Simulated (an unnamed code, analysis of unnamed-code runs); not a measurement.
# V_H in MgH2 (P4_2/mnm): configuration coordinates and capture (+1/0), part 2 of 3

Aim: the energy curves of two charge states of V_H in MgH2 (P4_2/mnm) along the line between their structures, and what follows for transitions and capture. Model: a cell of 144 host atoms with 1 H taken out, both states relaxed beforehand.

unnamed code; plane-wave PAW DFT, PBEsol; two charge states of a defect supercell on the line between their minima, with what follows for optical transitions and capture.

So far. Step 3 (Points between and beyond the minima): On a common scale the upper curve is charge +1 with an electron at the conduction bottom, so its minimum is set 1.03 eV (gap less level) over that of charge 0. Step 4 (Configuration-coordinate diagram): ΔQ = 2.936 amu½ Å, ΔR = 0.777 Å, so the mode's mass is 14.3 amu. Point groups read at 0.1 Å tolerance: 1 (lower state), 1 (upper state).

### Step 5. Vertical changes of charge, corrected

Level of this step: place-levels on PBEsol runs: charge-transition levels and formation energies with image-charge correction and potential alignment at the atomic sites (unnamed code).

In an optical transition the ions can't follow, so only the electrons screen the change of charge; place-levels corrects the end points with that in mind.

Input file cc1.vertical.yaml:

```yaml
host:
  run: host.point.run
  levels_from: { run: edges.point.run }
states: [qp1.point.run, q0_M1.point.run]
geometry_from:
  qp1.point.run: qp1.relax_smeared.run
  q0_M1.point.run: q0_M1.relax_smeared.run
  host.point.run: host.relax.run
  cc1.qp1.l1.run: qp1.relax_smeared.run
  cc1.q0_M1.l0.run: q0_M1.relax_smeared.run
chemical_potentials:
  H:
    energy: -15.609288
    dataset: "<sha256 of the dataset>"
epsilon: [4.16, 4.16, 4.21]
static_epsilon: [11.89, 11.89, 8.5]
vertical:
  - { from: cc1.qp1.l1.run, to: cc1.q0_M1.l1.run, alignment: { sites: { defect_position: [0.472772, 0.518152, 0.625] } } }
  - { from: cc1.q0_M1.l0.run, to: cc1.qp1.l0.run, alignment: { sites: { defect_position: [0.472772, 0.518152, 0.625] } } }
```

On the command line:

```bash
$ dft place-levels cc1.vertical.yaml -- --threads 4 --pin off --max-ram 7536MiB
```

Numbers of over 12 decimals in the logs are rounded to 6 here.

Log:

```text
[...]
(+1/0) 2.443 eV above the valence edge, 1.030 eV under the conduction edge
formation energy of charge +1: -1.085 eV with the Fermi level at the valence edge
formation energy of charge 0: +1.358 eV with the Fermi level at the valence edge
vertical +1 to 0: -0.124 eV against the conduction edge, +3.350 eV against the valence edge
  from vertical[0].from (cc1.qp1.l1.run) to vertical[0].to (cc1.q0_M1.l1.run): correction +0.090 eV (with +0.000 eV of the moments' energy among images, -0.001 omitted), at epsilon [4.16, 4.16, 4.21], the first's at [11.89, 11.89, 8.5]; [...]
  one-particle level at charge +1: +2.929 eV over the valence edge, correction -0.299 eV
  of that level: its mesh has one k-point along a cell vector, or a list of points, so that it can be tenths of an eV off: output.eigenstates.nscf_kmesh removes part of the error, and two divisions an axis in kpoints.mp_grid remove most of it
  one-particle level at charge 0: +3.886 eV over the valence edge, correction +0.479 eV
[...]
charge 0: +0.000 eV for its dipole among its images, +0.000 omitted
  of states[0] (qp1.point.run): how wide its charge is, is not read beside other atoms or cores, and a band state would take no correction. [...]
  of states[1] (q0_M1.point.run): its only k-point is the zone centre, where a defect's energies can be off by tenths of an eV or more: see "From the zone centre to a mesh" in the quickstart; [...]
  of vertical[0].from (cc1.qp1.l1.run): its only k-point is the zone centre, where a defect's energies can be off by tenths of an eV or more: see "From the zone centre to a mesh" in the quickstart; [...]
  of vertical[0].to (cc1.q0_M1.l1.run): its only k-point is the zone centre, where a defect's energies can be off by tenths of an eV or more: see "From the zone centre to a mesh" in the quickstart
  of vertical[1].from (cc1.q0_M1.l0.run): its only k-point is the zone centre, where a defect's energies can be off by tenths of an eV or more: see "From the zone centre to a mesh" in the quickstart; [...]
  of vertical[1].to (cc1.qp1.l0.run): its only k-point is the zone centre, where a defect's energies can be off by tenths of an eV or more: see "From the zone centre to a mesh" in the quickstart
```

Elapsed: 0.86 s, on 4 threads of Intel Xeon Platinum 8259CL at 2.50GHz (Skylake/Cascade Lake), shared host.

Vertical changes of charge, corrected (eV). The first two columns give the cost with the electron taken from or given to that edge; the vertical level is the first column, with its sign turned where an electron leaves. One-particle levels count from the valence top, with their correction in brackets; a star marks one that the program finds not clear of the host's bands.

| charges | cost, electron at the valence top | cost, electron at the conduction bottom | correction | one-particle level, first charge | second charge |
| --- | --- | --- | --- | --- | --- |
| +1 to 0 | 3.35 | -0.12 | 0.09 | 2.93 (-0.30) | 3.89 (+0.48) * |
| 0 to +1 | -1.40 | 2.07 | 0.40 | 2.15 (+0.01) | 0.84 (-0.81) |

### Step 6. Orbitals for the electron–phonon coupling

The coupling needs overlaps of orbitals at neighbouring structures, which the program takes from norm-conserving runs with a tight threshold. They are made at the minimum of charge 0, the less charged state, and at four steps along the line, two short and two twice as long. The cutoff is set under the files' recommended 1143 eV to save time; its effect on the coupling is not tested here.

The input cc1.nc0/input.yaml has the atoms of cc1.q0_M1.l0/input.yaml; these sections differ:

```yaml
crystal:
  symmetry: { detect: false }
basis:
  xc_grid: 2
  ecutwfc: 820
hamiltonian:
  xc: pbesol
  pseudopotentials: { kind: nc }
scf:
  occupations: { method: fermi_dirac, width: 0.01 }
  max_iter: 120
  lower_state_search: "off"
  n_extra_bands: 86
  convergence: { dr2_threshold: "1.0e-12 eV" }
output:
  orbitals: { bands: [v30, c30], seedname: "../cc1.nc0" }
  eigenstates: { localisation: true }
checkpoint:
  write: "../cc1.nc0.run"
  compress: false
  write_wavefunctions: true
  write_every: 100000
```

Left out against it: crystal.host.

On the command line:

```bash
$ dft run input.yaml --threads 4 --pin off --max-ram 7536MiB --backend cpu --events-out ev --progress --plain --runs-dir out
```

Log:

```text
[...]
Warning: basis.ecutwfc = 820 eV is below the records' recommended 1142.878222 eV, and the density's cutoff is lower with it unless basis.ecutrho_ratio is high enough to keep the records' density cutoff: compare with a run at a higher cutoff
Warning: the band count 374 (scf.n_extra_bands) hosts the net moment |M| = 1.0000 μB (N_el = 575) but caps the reachable moment at 2·n_bands − N_el = 173.0000 μB, below the 431 bands that the automatic rule leaves for it — a moment growing past the seed, or [...]
[...]
Crystal: 143 atoms, lattice volume = 1446.977 Å³
Basis set: ecut = 820 eV, 77165 PW (Γ), exchange–correlation on 216×320×240 points (8 copies of the dense FFT grid, shifted against one another)
Bands: 374, of which v1, the nominal top of the filled ones, is band 288 counted from 1 (287 counted from 0)
Symmetry: 1 space group operations
k-points: 1
[...]
Starting moments: Σ|m| = 1 μB on 143 of 143 sites
[...]
SCF iter   1: F=—  HF=-78981.481515 eV  |F-HF|=—  |Δ(HF+E_count)|=         —  Δρ=4.55e-2 (↑4.54e-2 ↓4.55e-2)  dr2=8.96e1  dr2_m=4.44e-2  M=1.000 μB ∫|m|=1.036 μB  β_m=0.30  ethr=3.10e-3  ⟨swp⟩=6.0  Hψ=2872  notcnv=0  defer=74
[...]
SCF iter  11: F=-78948.217086 eV  HF=-78948.217086 eV  |F-HF|=2.91e-11  |Δ(HF+E_count)|=    0.00e0  Δρ=4.00e-9 (↑3.81e-9 ↓4.00e-9)  dr2=5.10e-13  dr2_m=1.17e-14  M=1.000 μB ∫|m|=1.052 μB  ethr=1.00e-12  ⟨swp⟩=20.5  Hψ=5865  notcnv=0
Converged-ψ floor refinement (derivative, response, wavefunction or occupation consumer): ⟨swp⟩=8.0  Hψ=2472  notcnv=0
SCF 1 converged in 11 iterations: F = -78948.217086 eV  dr2 = 5.10e-13
SCF converged after 11 iterations
[...]
Magnetization: 1.0000 μB (288.0000 up, 287.0000 down)
Absolute magnetization: 1.0518 μB (∫|ρ↑−ρ↓|)
[...]
Per-site moments (μB) at R_I (Å): [(0.000113406, 0.795411), (7.089019377580052e-5, 0.795726), (1.596694181820995e-5, 0.795333), [... 140 left out ...]
Free energy (F): -78948.217086 eV
[...]
Internal energy: -78948.217086 eV  (E = F + TS)
E sigma→0 (E₀):  -78948.217086 eV
Fermi energy:    4.657426 (↑ 4.859182, ↓ 3.563775) eV
[...]
--- Band table (eV) ---
[...]
```

Wall time 89 s (4 threads); peak memory 6.3 GiB.

Levels next to the filling edge (bands from 0):

| spin | band | energy (eV) | occupation | spread over (atoms) |
| --- | --- | --- | --- | --- |
| down | 281 | 1.647 | 1.00 | 52.8 |
| down | 282 | 1.650 | 1.00 | 43.2 |
| down | 283 | 1.650 | 1.00 | 43.1 |
| down | 284 | 1.656 | 1.00 | 44.3 |
| down | 285 | 1.894 | 1.00 | 67.1 |
| down | 286 | 1.933 | 1.00 | 74.3 |
| down | 287 | 5.194 | 0.00 | 17.5 |
| down | 288 | 5.624 | 0.00 | 113.5 |
| down | 289 | 5.632 | 0.00 | 110.0 |
| down | 290 | 5.851 | 0.00 | 129.6 |
| down | 291 | 5.853 | 0.00 | 128.5 |
| up | 282 | 1.643 | 1.00 | 51.0 |
| up | 283 | 1.644 | 1.00 | 44.7 |
| up | 284 | 1.647 | 1.00 | 41.7 |
| up | 285 | 1.887 | 1.00 | 66.2 |
| up | 286 | 1.927 | 1.00 | 74.2 |
| up | 287 | 4.121 | 1.00 | 12.4 |
| up | 288 | 5.603 | 0.00 | 113.3 |
| up | 289 | 5.607 | 0.00 | 112.9 |
| up | 290 | 5.829 | 0.00 | 132.9 |
| up | 291 | 5.829 | 0.00 | 132.9 |
| up | 292 | 6.267 | 0.00 | 118.3 |

The displaced runs:

| Q (amu½ Å) | outcome | energy less the first (meV) | time |
| --- | --- | --- | --- |
| -0.2794 | converged | 7.86 | 83 s |
| -0.1397 | converged | 1.92 | 81 s |
| 0.1397 | converged | 1.97 | 87 s |
| 0.2794 | converged | 7.69 | 85 s |

### Step 7. The coupling

The slope of the matrix element between the defect level and the band-edge states, along the line, is the coupling that drives capture.

Input file cc1.yaml:

```yaml
reference: cc1.nc0.orbitals
displaced: [cc1.nc1.orbitals, cc1.nc2.orbitals, cc1.nc3.orbitals, cc1.nc4.orbitals]
states: [v8, c8]
```

On the command line:

```bash
$ dft overlap-orbitals cc1.yaml
```

Log:

```text
5 exports of 60 bands, 1 k-points, 2 spin channels
  cc1.nc1.orbitals: displacement 0.0739 Å, of one atom 0.0300 Å at most, of the centre of mass 0.0000 Å (removed); Q -0.27941 amu^1/2 Å
[...]
electron–phonon couplings W at the reference, in eV/(amu^1/2 Å), by a polynomial of degree 3 in Q (geometries fitted: 4); the fit error is an estimate, the difference from a quadratic fit; collinearity error 3.9e-8
spin up, k-point 0 (0.0000, 0.0000, 0.0000)
  state  energy (eV)  occupation  completeness       dE/dQ
  v8          1.6241      1.0000      0.999942    -0.01007
  v7          1.6404      1.0000      0.999945    -0.00576
  v6          1.6432      1.0000      0.999937    -0.01002
  v5          1.6442      1.0000      0.999898     0.01089
  v4          1.6473      1.0000      0.999965    -0.02406
  v3          1.8874      1.0000      0.999947    -0.02210
  v2          1.9275      1.0000      0.999956    -0.00810
  v1          4.1207      1.0000      0.999105     0.53070
  c1          5.6028      0.0000      0.999899    -0.00002
  c2          5.6068      0.0000      0.999925     0.00114
[...]
pair         difference (eV)         |W| |W corrected|   fit error   |W| (eV per Å of the norm)  derivative coupling of corrected W (1/(amu^1/2 Å))
  v1 c2                 1.4861    0.033481      0.034649    0.000023                     0.126566             0.023316
  v3 v1                 2.2333    0.023398      0.022915    0.000048                     0.088448             0.010260
  c4 c5                 0.4376    0.022490      0.022605    0.000010                     0.085018             0.051660
[...]
largest fit error between levels: 0.000048 eV/(amu^1/2 Å)
spin down, k-point 0 (0.0000, 0.0000, 0.0000)
  state  energy (eV)  occupation  completeness       dE/dQ
[...]
v4          1.6558      1.0000      0.999886     0.02204
  v3          1.8943      1.0000      0.999949    -0.02293
  v2          1.9332      1.0000      0.999956    -0.00733
  v1          5.1942      0.0000      0.999066     0.44395
[...]
c5          6.2835      0.0000      0.999925    -0.00978
  c6          6.2989      0.0000      0.999885     0.00400
  c7          6.3816      0.0000      0.999847    -0.00584
  c8          6.6824      0.0000      0.999956    -0.01176
[...]
largest fit error between levels: 0.000095 eV/(amu^1/2 Å)
written to cc1.orbital_overlaps
```

Run time: 1.2 s. Hardware: 4 threads.

W = d⟨defect|H|band⟩/dQ in eV amu⁻½ Å⁻¹, root mean square over the states named: the first spread-out states under and over the defect level, with partners within 0.06 eV, five at most; they need not be the host's band edges:

| carrier | spin | defect level | edge states | \|W\| | \|W\| with the projectors' correction | fit error | slope of the defect level (same unit) |
| --- | --- | --- | --- | --- | --- | --- | --- |
| hole | up | v1 | v2 v3 | 0.0167 | 0.0164 | 3.4e-5 | 0.531 |
| electron | up | v1 | c1 c2 | 0.0237 | 0.0245 | 1.8e-5 | 0.531 |

The largest couplings of the defect level to single states of the window: c2 (+1.49 eV) 0.035, v3 (-2.23 eV) 0.023, c6 (+2.15 eV) 0.013, c8 (+2.55 eV) 0.012, v8 (-2.50 eV) 0.011.

### Step 8. Masses of the carriers

A charged centre draws or repels the carrier, by a factor that depends on its mass.

Input file masses/input.yaml:

```yaml
crystal:
  lattice:
    - [4.4771851529, 0.0, 0.0]
    - [0.0, 4.4771851529, 0.0]
    - [0.0, 0.0, 3.0077406997]
  atoms:
    - { symbol: Mg, position: [0.5, 0.5, 0.5] }
    - { symbol: Mg, position: [0.0, 0.0, 0.0] }
    - { symbol: H, position: [0.6955437503, 0.6955437503, 0.0] }
    - { symbol: H, position: [0.8044562497, 0.1955437503, 0.5] }
    - { symbol: H, position: [0.3044562497, 0.3044562497, 0.0] }
    - { symbol: H, position: [0.1955437503, 0.8044562497, 0.5] }
basis:
  ecutwfc: 420
  xc_grid: 2
hamiltonian:
  xc: pbesol
kpoints:
  mp_grid: { grid: [6, 6, 9] }
scf:
  occupations: { method: fixed }
  n_extra_bands: 6
  self_checks: high
output:
  eigenstates:
    kpoints:
      - [0.153646, 0.15625, -0.067708]
      - [0.17502298, 0.15625, -0.067708]
      - [0.13226902, 0.15625, -0.067708]
      - [0.153646, 0.17762698, -0.067708]
      - [0.153646, 0.13487302, -0.067708]
      - [0.153646, 0.15625, -0.0533471]
      - [0.153646, 0.15625, -0.0820689]
      - [0.398438, 0.398438, -0.5]
      - [0.41981498, 0.398438, -0.5]
      - [0.37706102, 0.398438, -0.5]
      - [0.398438, 0.41981498, -0.5]
      - [0.398438, 0.37706102, -0.5]
      - [0.398438, 0.398438, -0.4856391]
      - [0.398438, 0.398438, -0.5143609]
checkpoint:
  read: "../edges.run"
```

On the command line:

```bash
$ dft run input.yaml --threads 4 --pin off --max-ram 7536MiB --backend cpu --events-out ev --progress --plain --runs-dir out
```

Log:

```text
[...]
Crystal: 6 atoms, lattice volume = 60.291 Å³
Basis set: ecut = 420 eV, 1187 PW (Γ), exchange–correlation on 60×60×48 points (8 copies of the dense FFT grid, shifted against one another)
Bands: 18, of which v1, the nominal top of the filled ones, is band 12 counted from 1 (11 counted from 0)
Symmetry: 16 space group operations
[...]
k-points: 50 of 324
[...]
SCF 1 converged in 2 iterations: F = -3887.787055 eV  dr2 = 1.12e-11
[...]
NSCF: frozen V_eff on 14 k-points
SCF converged after 2 iterations
Free energy (F): -3887.787055 eV
[...]
Internal energy: -3887.787055 eV  (E = F + TS)
E sigma→0 (E₀):  -3887.787055 eV
Fermi energy:    1.995358 eV
[...]
--- Band table (eV; the first three rows and the last of 50) ---
[...]
[... further k-points left out ...]
```

It took 0.75 s on 4 threads; peak memory 0.44 GiB; 2.1 s of CPU time.

Second differences of the edge levels at 0.03 Å⁻¹, averaged as inverse masses over directions and degenerate bands, give 0.47 mₑ for electrons and 0.95 mₑ for holes (no spin–orbit coupling). They enter the Sommerfeld factor and the thermal velocity alone.

[end of part 2 of 3]

[Logs are printed without paths, hosts, clocks, repeated set-up lines and the standing remarks that a program may print on its own settings, such as how far it seeks lower states.]

[Hosts, paths, dates, database ids (printed as entryN), source tags and the programs' standing remarks are cut or masked in the printed files.]

[For some hosts the program warned that the k-mesh of the response run may be too coarse for force constants and the static dielectric constant; such warnings are not shown here.]
